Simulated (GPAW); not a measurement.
**Energy-loss spectra of SnS2 (Berndtite-2T) at finite momentum**

What would EELS show for SnS2 (Berndtite-2T) at finite q? The cell comes from an older database entry, whose edges can differ from later determinations, mostly by under a per cent.

Calculated with GPAW 26.7.0; DFT, PBE, plane-wave PAW (GPAW data sets), scalar-relativistic, RPA, finite momentum transfer.

This is a report of a sequence of runs, with most program output left out.

The database entry behind the starting cell differs from later determinations by our own check (c about 0.5 % short), so it need not match the best structure at ambient conditions.

### Step 1. The starting structure

The structure is trigonal, space group P-3m1 (No. 164). Conventional cell: a = 3.639 Å, b = 3.639 Å, c = 5.868 Å, α = 90.00°, β = 90.00°, γ = 120.00°. Nearest to Sn lie 6 S at 2.56 Å. S has 3 Sn at 2.56 Å nearest. Farther neighbours and most contacts between anions are not listed.

### Step 2. Ground state

First the ground state: is it a metal or has it a gap?

This step: DFT, PBE, plane-wave PAW (GPAW data sets), scalar-relativistic, ground state (GPAW 26.7.0).

gs.py reads:

```python
from ase import Atoms
from ase.dft.bandgap import bandgap
from gpaw import GPAW, PW, FermiDirac

atoms = Atoms(['Sn', 'S', 'S'],
              cell=[[3.639000000016, 0.000000000000, 0.000000000000],
                    [-1.819500000008, 3.151466444386, 0.000000000000],
                    [0.000000000000, 0.000000000000, 5.868000000000]],
              scaled_positions=[[0.000000000000, 0.000000000000, 0.000000000000],
                                [0.666666666667, 0.333333333333, 0.750000000000],
                                [0.333333333333, 0.666666666667, 0.250000000000]],
              pbc=[True, True, True])
atoms.calc = GPAW(mode=PW(500), xc='PBE', kpts={'size': (7, 7, 4), 'gamma': True},
                  occupations=FermiDirac(0.05), maxiter=150, txt='gs.txt')
print('energy (eV)', atoms.get_potential_energy())
print('Fermi level (eV)', atoms.calc.get_fermi_level())
print('valence electrons', atoms.calc.get_number_of_electrons())
print('gap (eV)', bandgap(atoms.calc, output=None)[0])
print('direct gap (eV)', bandgap(atoms.calc, direct=True, output=None)[0])
atoms.calc.write('gs.gpw')
```

On the command line:

```
$ OMP_NUM_THREADS=1 python gs.py
```

Elapsed: 18 s, on 1 thread of Arm Neoverse N1, shared host; peak memory 0.16 GiB.

Read-outs, printed or worked out from the files:

- energy: -13.33 eV
- Fermi energy: 5.522 eV
- gap on the k-mesh: 1.469 eV
- direct gap on the mesh: 1.939 eV
- electrons: 26

There is a gap, 1.47 eV on this mesh (points off the mesh can give less).

### Step 3. Bands for the response

The response needs many more empty bands than the density does.

This step: DFT, PBE, plane-wave PAW (GPAW data sets), scalar-relativistic, bands at fixed density (GPAW 26.7.0).

nscf.py reads:

```python
from ase.dft.bandgap import bandgap
from gpaw import GPAW, FermiDirac

calc = GPAW('gs.gpw').fixed_density(kpts={'size': (10, 10, 6), 'gamma': True}, nbands=52, convergence={'bands': 46},
                                    occupations=FermiDirac(0.001), txt='nscf.txt')
print('gap (eV)', bandgap(calc, output=None)[0])
print('direct gap (eV)', bandgap(calc, direct=True, output=None)[0])
print('top band over the Fermi level (eV)', min(calc.get_eigenvalues(kpt=k)[45] for k in range(len(calc.get_ibz_k_points()))) - calc.get_fermi_level())
calc.write('full.gpw', mode='all')
```

On the command line:

```
$ OMP_NUM_THREADS=1 python nscf.py
```

Wall time 3.1 min (1 thread); peak memory 0.28 GiB.

Read-outs, printed or worked out from the files:

| Property | Result |
| --- | --- |
| gap on the k-mesh | 1.444 eV |
| direct gap on the mesh | 1.972 eV |

### Step 4. Loss at finite momentum

The inverse dielectric function at finite momentum is what electrons and inelastic X-rays measure.

This step: DFT, PBE, plane-wave PAW (GPAW data sets), scalar-relativistic, RPA, finite momentum transfer (GPAW 26.7.0).

eels.py reads:

```python
import numpy as np
from gpaw.response.df import DielectricFunction

df = DielectricFunction('full.gpw', frequencies={'type': 'nonlinear', 'domega0': 0.03, 'omega2': 8},
                        ecut=60,
                        eta=0.1,
                        nbands=46,
                        txt='df.txt')
for i, q_c in enumerate([[0.1000000000, 0.0000000000, 0.0000000000], [0.2000000000, 0.0000000000, 0.0000000000], [0.5000000000, 0.0000000000, 0.0000000000]]):
    df.get_eels_spectrum(xc='RPA', q_c=np.array(q_c), filename=f'eels_{i}.csv')
```

On the command line:

```
$ OMP_NUM_THREADS=1 python eels.py
```

Run time: 1.9 min. Hardware: 1 thread; peak memory 0.36 GiB.

Numbers from this step:

```
centre of weight of the strongest loss peak in the window : 18.70 eV
```

The momentum lies along (0.87, 0.50, 0.00); shown as far as the bands summed reach, 28 eV. Table of loss function −Im 1/ε(q,E) by energy loss; read off at these points:

```
energy loss (eV)  q = 0.20 Å⁻¹  q = 0.40 Å⁻¹  q = 1.00 Å⁻¹
             0.0             0             0             0
             1.0       0.00119       0.00121       0.00110
             2.0       0.00669       0.00952        0.0107
             3.0        0.0302        0.0346        0.0346
             4.0        0.0399        0.0482        0.0594
             5.0        0.0610        0.0542        0.0405
             6.0         0.115        0.0811        0.0582
             7.0         0.126         0.123         0.130
             8.0         0.195         0.174         0.207
             9.0         0.275         0.334         0.257
            10.0         0.305         0.354         0.264
            11.0         0.403         0.414         0.341
            12.0         0.529         0.498         0.334
            13.0         0.634         0.582         0.387
            14.0         0.864         0.756         0.448
            15.0          1.00         0.882         0.503
            16.0          1.38          1.15         0.458
            17.0          1.83          1.42         0.571
            17.8          2.42          1.98         0.675
            18.0          2.39          2.06         0.749
            19.0          2.07          1.94         0.936
            20.0          1.68          1.94          1.03
            20.8          1.85          1.90          1.22
            21.0          1.81          1.84          1.27
            22.0          1.37          1.49          1.37
            22.4          1.15          1.32          1.46
            23.0         0.870          1.05          1.37
            24.0         0.624         0.744          1.45
            25.0         0.474         0.553          1.30
            26.0         0.529         0.593          1.21
            27.0         0.645         0.708         0.928
            28.0         0.884         0.898         0.997
```

### Step 5. Outcome

```json
{
 "centre of weight of the strongest loss peak in the window (loss at finite momentum, q = 0.20 per Å)": "18.7 eV"
}
```

What this shows: At q = 0.20 Å⁻¹ the loss function has distinct maxima near 17.9 eV and 20.9 eV. Heights and fine structure depend on the k-mesh and the broadening typed. The window ends at 28 eV, and stronger loss can lie above it. Excitons are missing, and the PBE gap sets the onset of loss too low as a rule.

[Machine, clock and banner lines and Python warnings are left out of the logs.]

[Logs are printed without paths, hosts, clocks, repeated set-up lines and the standing remarks that a program may print on its own settings, such as how far it seeks lower states.]

[Hosts, paths, dates, database ids (printed as entryN), source tags and the programs' standing remarks are cut or masked in the printed files.]
